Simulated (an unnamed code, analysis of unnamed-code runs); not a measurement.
**V_O (F centre) in MgO (Fm-3m): configuration coordinates and capture (+1/0)**

Aim: the energy curves of two charge states of V_O (F centre) in MgO (Fm-3m) along the line between their structures, and what follows for transitions and capture. Model: a cell of 128 host atoms with 1 O taken out, both states relaxed beforehand.

Method: plane-wave PAW DFT, PBEsol; two charge states of a defect supercell on the line between their minima, with what follows for optical transitions and capture, in the unnamed code.

## Step 1: The starting structure

The cell holds 127 atoms: 64 Mg and 63 O. Its edges and angles: a = 11.920 Å, b = 11.920 Å, c = 11.920 Å, α = 60.0°, β = 60.0°, γ = 60.0°. It derives from MgO (space group Fm-3m). Nearest the centre at fractional (0.375, 0.625, 0.375): Mg60 at 2.12 Å, Mg52 at 2.13 Å, Mg84 at 2.13 Å, Mg58 at 2.13 Å, Mg90 at 2.13 Å, Mg82 at 2.13 Å, O22 at 2.98 Å, O53 at 2.98 Å.

Known beforehand: the electronic dielectric constant, 3.25, and the static one, 10.37, from a response run on this crystal (DFPT, PBEsol) at that run's own cell.

The cell's shortest repeat is 11.9 Å.

Found beforehand by place-levels on the two relaxed states: the level (+1/0) lies 2.46 eV above the valence top of a gap of 4.61 eV (PBEsol).

## Step 2: Charge 0 at its own minimum

This point is the zero of the line: the relaxed structure of the state that holds the electron.

Contents of cc1.q0.l0/input.yaml:

```yaml
crystal:
  lattice:
    - [0.0, 8.4288076, 8.4288076]
    - [8.4288076, 0.0, 8.4288076]
    - [8.4288076, 8.4288076, 0.0]
  atoms:
    - { symbol: Mg, position: [0.00038094073, -0.00016726429, -0.00056432816] }
    - { symbol: O, position: [0.12538935339, 0.1248162291, 0.12444194921] }
[... 2 atom lines left out ...]
    - { symbol: Mg, position: [9.32267e-05, 0.00012017223, 0.49959717119] }
[... 8 atom lines left out ...]
    - { symbol: O, position: [0.1252595305, 0.37457946916, 0.62468723018] }
[... 5 atom lines left out ...]
    - { symbol: O, position: [0.12483221728, 0.62477009285, 0.37449855836] }
[... 1 atom line left out ...]
    - { symbol: O, position: [0.12482713799, 0.62476723234, 0.62511837128] }
[... 3 atom lines left out ...]
    - { symbol: O, position: [0.12525901988, 0.87495451007, 0.12431290459] }
[... 1 atom line left out ...]
    - { symbol: O, position: [0.12483009019, 0.87538384046, 0.3744990174] }
    - { symbol: Mg, position: [0.00049214767, 0.7497514448, 0.49948605562] }
    - { symbol: O, position: [0.12525955147, 0.87495418274, 0.62468751948] }
    - { symbol: Mg, position: [9.197636e-05, 0.74986168186, 0.74985517204] }
[... 3 atom lines left out ...]
    - { symbol: Mg, position: [0.25046277452, -0.00027842577, 0.24951703728] }
[... 8 atom lines left out ...]
    - { symbol: O, position: [0.37544692526, 0.3741515851, 0.37450022895] }
[... 1 atom line left out ...]
    - { symbol: O, position: [0.3754467372, 0.37414605634, 0.62512107417] }
[... 3 atom lines left out ...]
    - { symbol: O, position: [0.37544710901, 0.62476650622, 0.12388669702] }
    - { symbol: Mg, position: [0.25046106299, 0.49978113713, 0.24951553803] }
    - { symbol: Mg, position: [0.24922311027, 0.49854023171, 0.50072765161] }
    - { symbol: O, position: [0.37544774484, 0.62476652782, 0.6251216883] }
    - { symbol: Mg, position: [0.25046367158, 0.49978190278, 0.74945331605] }
[... 2 atom lines left out ...]
    - { symbol: O, position: [0.37544601046, 0.8753820646, 0.12388579108] }
    - { symbol: Mg, position: [0.24921950201, 0.75099448214, 0.24827319326] }
    - { symbol: O, position: [0.37544739472, 0.87538825336, 0.37449900661] }
    - { symbol: Mg, position: [0.24922600308, 0.75098752007, 0.50072616557] }
[... 1 atom line left out ...]
    - { symbol: Mg, position: [0.25035072357, 0.74986260408, 0.7498555224] }
[... 10 atom lines left out ...]
    - { symbol: O, position: [0.62563590597, 0.37457954347, 0.12431140261] }
[... 1 atom line left out ...]
    - { symbol: O, position: [0.62606685397, 0.37414855609, 0.37449909486] }
    - { symbol: Mg, position: [0.50043329337, 0.24981005312, 0.49948689901] }
    - { symbol: O, position: [0.62563564744, 0.37457971582, 0.62468745969] }
[... 3 atom lines left out ...]
    - { symbol: O, position: [0.62606556201, 0.62476645711, 0.12388338152] }
    - { symbol: Mg, position: [0.50167576846, 0.49854099234, 0.24827274537] }
    - { symbol: O, position: [0.62606962169, 0.62476853186, 0.37449852477] }
    - { symbol: Mg, position: [0.5016715508, 0.49854480218, 0.50072201094] }
[... 3 atom lines left out ...]
    - { symbol: Mg, position: [0.50043440214, 0.74975286694, -0.00045759575] }
    - { symbol: O, position: [0.62563508457, 0.87495544817, 0.12431251334] }
    - { symbol: Mg, position: [0.50167131165, 0.75099245954, 0.24827937543] }
[... 1 atom line left out ...]
    - { symbol: Mg, position: [0.50043333016, 0.74975046729, 0.4994844148] }
[... 21 atom lines left out ...]
    - { symbol: Mg, position: [0.75040365654, 0.49978101395, 0.24951661636] }
[... 12 atom lines left out ...]
    - { symbol: O, position: [0.87544653731, 0.87485528703, 0.87450046906] }
  host:
    repeats: [4, 4, 4]
    atoms:
      - { symbol: Mg, position: [0.0, 0.0, 0.0] }
      - { symbol: O, position: [0.5, 0.5, 0.5] }
basis:
  ecutwfc: 420
  xc_grid: 2
hamiltonian:
  xc: pbesol
kpoints:
  mp_grid: { grid: [1, 1, 1] }
scf:
  occupations: { method: fermi_dirac, width: 0.01 }
  max_iter: 80
output:
  forces: true
  charged_corrections:
    epsilon: 3.25
    static_epsilon: 10.37
    defect_position: [0.375, 0.625, 0.375]
  eigenvalues: true
checkpoint:
  read: "../q0.relax_smeared.run"
  write: "../cc1.q0.l0.run"
  compress: false
  write_wavefunctions: false
  write_every: 100000
```

On the command line:

```
$ dft run input.yaml --threads 4 --pin off --max-ram 18841MiB --backend cpu --events-out ev --progress --plain --runs-dir out
```

Numbers of over 12 decimals in the logs are rounded to 6 here.

Log:

```text
[... repeated set-up lines and file paths are left out, and long positions are rounded to six places ...]
Warning: the atoms were moved onto the symmetric positions of the space group found under crystal.symmetry.tolerance 1.0e-5 (fractional; [...]
Warning: checkpoint.read: the run can stay near the saved state's solution: 57 site(s) moved relative to the saved geometry (max |Δs| = 4.603e-6 fractional); [...]
Engine: dft, aarch64-unknown-linux-gnu
Pseudopotentials: kind: paw
Pseudopotential: Mg, paw, valence charge 10, recommended cutoff 420 eV (normal), Mg.paw
Pseudopotential: O, paw, valence charge 6, recommended cutoff 420 eV (normal), O.paw
Functional definition: PBEsol
  exchange = pbesol_x
  correlation = pbesol_c
Crystal: 127 atoms, lattice volume = 1197.646 Å³
Basis set: ecut = 420 eV, 23409 PW (Γ), exchange–correlation on 160×160×160 points (8 copies of the dense FFT grid, shifted against one another)
Bands: 636, of which v1, the nominal top of the filled ones, is band 509 counted from 1 (508 counted from 0)
Symmetry: 48 space group operations
Space group: Fm-3m (ITA 225), of the structure as read, at distance tolerance 1.1e-4 Å
k-points: 1
Non-local potential: Mg, projectors of the file, l = 0: 3, l = 1: 2, l = 2: 1
Non-local potential: O, projectors of the file, l = 0: 2, l = 1: 2, l = 2: 1
PAW form: soft (Blöchl's): semilocal exchange-correlation on the pseudo side does not see the compensation charge
PAW frozen core: Mg, regenerated for the run's functional, and the local potential with it (the file was generated under x = pbe(κ = 0.804, μ = 0.219515), c = pbe(β = 0.066725))
PAW frozen core: O, regenerated for the run's functional, and the local potential with it (the file was generated under x = pbe(κ = 0.804, μ = 0.219515), c = pbe(β = 0.066725))
PAW one-centre angular grid: Mg, 110 points (default); XC on 64 Gauss nodes
PAW one-centre angular grid: O, 110 points (default); XC on 64 Gauss nodes
Initial density: read from a saved state, or passed on in memory by an earlier SCF of this step, an earlier step, the calling program or the single point that the run made first, carried with its atoms to this geometry
Initial wavefunctions: pseudopotential atomic-orbital guess
Functional: x = pbesol(κ = 0.804, μ = 0.123457), c = pbesol(β = 0.046)
iter 1 solved again at ethr=1.24e-8 eV; its pass at ethr=3.10e-3 eV (dr2=1.26e-4 eV) is discarded
SCF iter   1: F=—  HF=-157890.074154 eV  |F-HF|=—  |Δ(HF+E_count)|=         —  Δρ=2.16e-6  dr2=1.41e-8  ethr=1.24e-8  ⟨swp⟩=7.0  Hψ=4761  notcnv=0
preconditioner: auto → Resta (q_TF=auto, 2.655 Å⁻¹)  ε∞=3.4  [insulator: Δε(μ)=2.448 eV  Ē_g=15.646 eV  σ=0.010 eV  W_gap=1.00  n_scr=338 (ndim 8)  ℏωp=24.1 eV  f_vac=0.000  D(μ)=0.00/eV (n_scr^D=0)  ε∞_Penn≈3.4]
SCF iter   2: F=—  HF=-157890.074967 eV  |F-HF|=—  |Δ(HF+E_count)|=   8.13e-4  Δρ=1.23e-6  dr2=5.72e-9  ethr=1.39e-12  ⟨swp⟩=9.0  Hψ=3363  notcnv=0
iter 3 did not close the SCF: its close was put off for the readings that it lacked (scf_convergence_deferred on its scf_iter line)
SCF iter   3: F=-157890.074967 eV  HF=-157890.074967 eV  |F-HF|=4.66e-10  |Δ(HF+E_count)|=  7.57e-10  Δρ=7.75e-7  dr2=2.08e-9  ethr=1.00e-12  ⟨swp⟩=1.0  Hψ=636  notcnv=0
iter 4 did not close the SCF: its close was put off for the readings that it lacked (scf_convergence_deferred on its scf_iter line)
SCF iter   4: F=-157890.074967 eV  HF=-157890.074967 eV  |F-HF|=2.04e-10  |Δ(HF+E_count)|=  2.04e-10  Δρ=3.98e-7  dr2=4.77e-10  ethr=1.00e-12  ⟨swp⟩=1.0  Hψ=636  notcnv=0
iter 5 did not close the SCF: its close was put off for the readings that it lacked (scf_convergence_deferred on its scf_iter line)
SCF iter   5: F=-157890.074967 eV  HF=-157890.074967 eV  |F-HF|=1.16e-10  |Δ(HF+E_count)|=  2.04e-10  Δρ=2.10e-7  dr2=1.33e-10  ethr=1.00e-12  ⟨swp⟩=1.0  Hψ=636  notcnv=0
iter 6 did not close the SCF: its close was put off for the readings that it lacked (scf_convergence_deferred on its scf_iter line)
SCF iter   6: F=-157890.074967 eV  HF=-157890.074967 eV  |F-HF|=0.00e0  |Δ(HF+E_count)|=  1.75e-10  Δρ=7.83e-8  dr2=1.90e-11  ethr=1.00e-12  ⟨swp⟩=1.0  Hψ=636  notcnv=0
SCF iter   7: F=-157890.074967 eV  HF=-157890.074967 eV  |F-HF|=2.91e-11  |Δ(HF+E_count)|=  2.91e-11  Δρ=5.20e-8  dr2=8.07e-12  ethr=1.00e-12  ⟨swp⟩=1.0  Hψ=1276  notcnv=0
SCF 1 converged in 7 iterations: F = -157890.074967 eV  dr2 = 8.07e-12
  greatest PAW one-centre occupation: 1.000 electrons in one spin orbital (limit 2), on the Mg atom at site 77 (counted from 0), in its partial waves of l = 0
SCF converged after 7 iterations
Free energy (F): -157890.074967 eV
Harris-Foulkes:  -157890.074967 eV  (|F-HF|=2.91e-11)
Internal energy: -157890.074967 eV  (E = F + TS)
E sigma→0 (E₀):  -157890.074967 eV
Fermi energy:    11.573345 eV
--- Per-component energies (eV) ---
  E_band       = -18783.451637
  E_kinetic    = 16141.777732
  E_local      = -102932.186689  (includes V_loc(G=0)·N_el)
  E_nonlocal   = 9152.598247
  E_hartree    = 35607.007475
  E_xc         = -6575.007946
  E_vxc        = -8472.243838  (∫ρ·V_xc dr)
  E_paw        = -27566.389110  (= ΣΔE_a)
  E_vpaw       = -3887.570950  (= ΣTr[D̂ρ^β])
  E_aug_tail   = 0.158547  (compensation charges beyond the density's cutoff)
  E_ewald      = -81724.023546
  E_core_change = 5.990323  (= ΣΔE_core)
  E_smearing   = -0.000000  (= −TS)
  E_closure    = 0.000000  (closes the sum)
  Σ components = -157890.074967   (vs F -157890.074967, Δ=0.00e0)
--- Forces (eV/Å), atoms counted from 1 ---
  atom   1  Mg     0.00000000     0.00012267    -0.00000000
  atom   2  O      0.00005363    -0.00010606     0.00005363
  [... 19 atoms left out ...]
  atom  22  O      0.00109465    -0.00000000    -0.00109465
  [... 5 atoms left out ...]
  atom  28  O      0.00109465    -0.00109465     0.00000000
  [... 23 atoms left out ...]
  atom  52  Mg     0.00000000     0.00000000     0.00031342
  atom  53  O      0.00109465     0.00109465    -0.00000000
  [... 4 atoms left out ...]
  atom  58  Mg     0.00000000     0.00031342    -0.00000000
  atom  59  O      0.00109465    -0.00000000     0.00109465
  atom  60  Mg    -0.00031342     0.00000000    -0.00000000
  [... 21 atoms left out ...]
  atom  82  Mg     0.00031342     0.00000000    -0.00000000
  [... 1 atom left out ...]
  atom  84  Mg     0.00000000    -0.00031342     0.00000000
  [... 5 atoms left out ...]
  atom  90  Mg     0.00000000    -0.00000000    -0.00031342
  [... 37 atoms left out ...]
  max |Σ_I F_I| component: 2.14e-18 eV/Å
--- Band table (eV) ---
  k-point 0: bands = ["-63.9724", "-63.9698", "-63.9698", "-63.9698", [... 628 left out ...] "20.3521", "20.3524", "20.3697", "20.3697"]
```

Run time: 35 s. Hardware: 4 threads of Arm Neoverse V1, shared host; peak memory 2.1 GiB.

The column dr2 measures how far the density is from self-consistency, as an energy; F and HF (Harris–Foulkes) agree once it is small.

## Step 3: The two energy curves

To see how much energy the lattice takes up, both states are solved on one line of structures that joins their minima and runs past them.

Structures on the straight line R(λ) = R₀ + λ (R₁ − R₀), with the centre of mass held: λ = 0 is the minimum of charge 0, λ = 1 that of charge +1. Each run starts from a saved state.

One of them, charge +1, moment 1, at λ = -0.6:

The input cc1.qp1_M1.lm0.6/input.yaml repeats cc1.q0.l0/input.yaml but for the atoms, which stand at λ = -0.6, and these sections:

```yaml
total_charge: 1
magnetization:
  spin_polarized: true
  initial_magnetization: 1
  spin_locking: { lock_magnetization: hard }
output:
  forces: true
  charged_corrections:
    epsilon: 3.25
    static_epsilon: 10.37
    defect_position: [0.375, 0.625, 0.375]
checkpoint:
  read: "../qp1_M1.relax_smeared.run"
  write: "../cc1.qp1_M1.lm0.6.run"
  compress: false
  write_wavefunctions: false
  write_every: 100000
```

Log:

```text
[...]
Warning: at least one further symmetry operation maps every atom of the structure, as the run holds it, onto an atom to within 1.17e-5 (fractional), and is not used: to satisfy it, and what else the atoms miss by up to 2.00e-5, twice [...]
[...]
Crystal: 127 atoms, lattice volume = 1197.646 Å³
[...]
E_corr1          = +0.602516  (monopole, q²α_M/2εL)
  F Makov-Payne    = n/a  (the rows are of the electrons' constant alone; dft place-levels tells what screens the charge)
  no potential alignment in this run, which stands beside a crystal: run the host's input off dft write-host-input, and read the two finished runs by dft place-levels (neither reads a slab, a wire or a sheet, whose cell leaves a vacuum)
--- Band table (eV) ---
[...]
[key lines of the parts left out:]
SCF converged after 9 iterations
Magnetization: 1.0000 μB (509.0000 up, 508.0000 down)
Free energy (F): -157899.099774 eV
Fermi energy:    8.545892 (↑ 10.377933, ↓ 8.542670) eV
```

Elapsed: 69 s, on 4 threads; peak memory 3.7 GiB.

One of them, charge 0, at λ = -0.6:

The input cc1.q0.lm0.6/input.yaml has the atoms of cc1.qp1_M1.lm0.6/input.yaml; these sections differ:

```yaml
checkpoint:
  read: "../q0.relax_smeared.run"
  write: "../cc1.q0.lm0.6.run"
  compress: false
  write_wavefunctions: false
  write_every: 100000
```

Left out against it: total_charge and magnetization.

Log:

```text
[...]
Crystal: 127 atoms, lattice volume = 1197.646 Å³
Basis set: ecut = 420 eV, 23409 PW (Γ), exchange–correlation on 160×160×160 points (8 copies of the dense FFT grid, shifted against one another)
Bands: 636, of which v1, the nominal top of the filled ones, is band 509 counted from 1 (508 counted from 0)
Symmetry: 1 space group operations
[...]
k-points: 1
[...]
atom  59  O     -0.36887613     0.00046348    -0.36930162
  atom  60  Mg     0.85831893    -0.00072660    -0.00008096
  [... 21 atoms left out ...]
  atom  82  Mg    -0.85871870    -0.00048288    -0.00021794
  [... 1 atom left out ...]
  atom  84  Mg    -0.00039469     0.85945213    -0.00019212
  [... 5 atoms left out ...]
  atom  90  Mg    -0.00087843    -0.00082533     0.85910133
  [... 37 atoms left out ...]
  max |Σ_I F_I| component: 1.32e-5 eV/Å
--- Band table (eV) ---
[...]
[key lines of the parts left out:]
SCF converged after 6 iterations
Free energy (F): -157889.862514 eV
Fermi energy:    11.222248 eV
```

It took 29 s on 4 threads; peak memory 2.1 GiB.

All points, each state counted from its own lowest energy (eV):

```tsv
λ	Q (amu½ Å)	charge +1, moment 1	charge 0
-0.6	-0.719	1.5662	0.2125
-0.3	-0.360	1.0321	0.0521
0	0.000	0.6094	0.0000
0.33	0.396	0.2728	0.0610
0.67	0.803	0.0660	0.2435
1	1.199	0.0000	0.5249
1.3	1.559	0.0538	0.8589
1.6	1.918	0.2140	1.2581
```

The 16 points took 12 min together, 33 s each at the median.

On a common scale the upper curve is charge +1 with an electron at the conduction bottom, so its minimum is set 2.15 eV (gap less level) over that of charge 0.

## Step 4: Configuration-coordinate diagram

Each curve is fitted by a parabola E = ½ Ω² Q² through its own minimum; ħΩ is the phonon energy of the one effective mode and S = relaxation energy / ħΩ its Huang–Rhys factor.

ΔQ = 1.199 amu½ Å, ΔR = 0.255 Å, so the mode's mass is 22.0 amu.

```tsv
state	ħΩ (meV)	relaxation energy (eV)	S	largest miss of the parabola (meV)
charge +1, moment 1	59.6	0.609	10.22	5.9
charge 0	54.0	0.525	9.72	32.0
```

The fit is rough: for the lower state it misses by up to 32 meV, the two points next to the minimum give ħΩ = 57 meV, and relaxation energy and ΔQ alone give 55 meV.

Move from the lower to the upper state's minimum by atom:

```tsv
atom	x (Å)	y (Å)	z (Å)	size
Mg84	0.0000	0.0860	0.0000	0.0860
Mg90	0.0000	0.0000	0.0860	0.0860
Mg82	-0.0860	0.0000	0.0000	0.0860
Mg58	0.0000	-0.0860	0.0000	0.0860
Mg52	0.0000	0.0000	-0.0860	0.0860
Mg60	0.0860	0.0000	0.0000	0.0860
O75	0.0260	-0.0260	0.0000	0.0368
O81	0.0260	0.0000	-0.0260	0.0368
O83	0.0000	-0.0260	-0.0260	0.0368
O57	0.0000	0.0260	-0.0260	0.0368
O59	-0.0260	0.0000	-0.0260	0.0368
O50	0.0260	0.0260	0.0000	0.0368
```

## Step 5: Vertical changes of charge, corrected

In an optical transition the ions can't follow, so only the electrons screen the change of charge; place-levels corrects the end points with that in mind.

Contents of cc1.vertical.yaml:

```yaml
host:
  run: host.point.run
states: [qp1_M1.point.run, q0.point.run]
geometry_from:
  qp1_M1.point.run: qp1_M1.relax_smeared.run
  q0.point.run: q0.relax_smeared.run
  cc1.qp1_M1.l1.run: qp1_M1.relax_smeared.run
  cc1.q0.l0.run: q0.relax_smeared.run
chemical_potentials:
  O:
    energy: -558.282649
    dataset: "<sha256 of the dataset>"
epsilon: 3.25
static_epsilon: 10.37
vertical:
  - { from: cc1.qp1_M1.l1.run, to: cc1.q0.l1.run, alignment: { sites: { defect_position: [0.375, 0.625, 0.375] } } }
  - { from: cc1.q0.l0.run, to: cc1.qp1_M1.l0.run, alignment: { sites: { defect_position: [0.375, 0.625, 0.375] } } }
```

On the command line:

```
$ dft place-levels cc1.vertical.yaml -- --threads 4 --pin off --max-ram 18841MiB
```

Log:

```text
[...]
(+1/0) 2.459 eV above the valence edge, 2.150 eV under the conduction edge
formation energy of charge +1: +4.084 eV with the Fermi level at the valence edge
formation energy of charge 0: +6.543 eV with the Fermi level at the valence edge
vertical +1 to 0: -1.249 eV against the conduction edge, +3.360 eV against the valence edge
  from vertical[0].from (cc1.qp1_M1.l1.run) to vertical[0].to (cc1.q0.l1.run): correction +0.253 eV (with +0.000 eV of the moments' energy among images, +0.000 omitted), at epsilon 3.25, the first's at 10.37; [...]
  one-particle level at charge +1: +2.763 eV over the valence edge, correction -0.295 eV
  of that level: its mesh has one k-point along a cell vector, or a list of points, so that it can be tenths of an eV off: output.eigenstates.nscf_kmesh removes part of the error, and two divisions an axis in kpoints.mp_grid remove most of it
  one-particle level at charge 0: +4.082 eV over the valence edge, correction +0.801 eV
[...]
vertical 0 to +1: +3.148 eV against the conduction edge, -1.461 eV against the valence edge
[...]
charge 0: +0.000 eV for its dipole among its images, +0.000 omitted
  of states[0] (qp1_M1.point.run): how wide its charge is, is not read beside other atoms or cores, and a band state would take no correction. [...]
  of states[1] (q0.point.run): its only k-point is the zone centre, where a defect's energies can be off by tenths of an eV or more: see "From the zone centre to a mesh" in the quickstart
  of vertical[0].from (cc1.qp1_M1.l1.run): its only k-point is the zone centre, where a defect's energies can be off by tenths of an eV or more: see "From the zone centre to a mesh" in the quickstart; stability_check_not_made
  of vertical[0].to (cc1.q0.l1.run): its only k-point is the zone centre, where a defect's energies can be off by tenths of an eV or more: see "From the zone centre to a mesh" in the quickstart
  of vertical[1].from (cc1.q0.l0.run): its only k-point is the zone centre, where a defect's energies can be off by tenths of an eV or more: see "From the zone centre to a mesh" in the quickstart
  of vertical[1].to (cc1.qp1_M1.l0.run): its only k-point is the zone centre, where a defect's energies can be off by tenths of an eV or more: see "From the zone centre to a mesh" in the quickstart
```

Elapsed: 0.51 s, on 4 threads.

Vertical changes of charge, corrected (eV). The first two columns give the cost with the electron taken from or given to that edge; the vertical level is the first column, with its sign turned where an electron leaves. One-particle levels count from the valence top, with their correction in brackets; a star marks one that the program finds not clear of the host's bands.

```tsv
charges	cost, electron at the valence top	cost, electron at the conduction bottom	correction	one-particle level, first charge	second charge
+1 to 0	3.36	-1.25	0.25	2.76 (-0.29)	4.08 (+0.80)
0 to +1	-1.46	3.15	0.51	2.40 (+0.06)	0.69 (-1.09)
```

[end of part 1 of 2]

[Logs are printed without paths, hosts, clocks, repeated set-up lines and the standing remarks that a program may print on its own settings, such as how far it seeks lower states.]

[Hosts, paths, dates, database ids (printed as entryN), source tags and the programs' standing remarks are cut or masked in the printed files.]

[For some hosts the program warned that the k-mesh of the response run may be too coarse for force constants and the static dielectric constant; such warnings are not shown here.]
